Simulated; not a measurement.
# Calculated records

```xyz
4
Lattice="3.779 0.000 0.000 0.000 3.498 0.000 0.000 0.000 18.280" Properties=species:S:1:pos:R:3 subject="Optical response of a layer of VCl2O (model structure)" method="DFT, PBE+U, plane-wave PAW, default files, scalar-relativistic, independent-particle optical response without local fields (and 2 further levels or steps)" program="unnamed code" settings_of_one_run="response mesh 12×14×1, line width 0.15 eV, cutoff 420 eV, Gaussian occupations, smearing width 0.02 eV, geometry relaxed, collinear spin, starting moments 2 0 0 0 μB" cost="3 runs, 4.9 min in all on 4 threads of Intel Xeon Platinum 8488C (Sapphire Rapids), shared host (the runs of this entry)" notes="The run is spin-polarised, with a total moment of 1.00 μB a cell (absolute 1.48). Values taken over the cell’s volume include its vacuum. The program’s warnings: optics gap not shown off mesh. Excitons and phonon-assisted transitions are missing, and so are local fields. The magnetic state comes from one start and need not be the lowest." gap_on_the_path="2.34 eV" static_polarisability_along_x="2.28 Å" onset_0p5_absorbance_or_the_direct_gap_if_higher="2.52 eV" strongest_absorbance_peak="4.19 eV" peak_absorbance="8.90 %"
V     0.257    1.749    9.140
Cl   -0.019    0.000    7.498
Cl   -0.019    0.000   10.782
O     1.891    1.749    9.140
```

[Logs are printed without paths, hosts, clocks, repeated set-up lines and the standing remarks that a program may print on its own settings, such as how far it seeks lower states.]

[Hosts, paths, dates, database ids (printed as entryN), source tags and the programs' standing remarks are cut or masked in the printed files.]
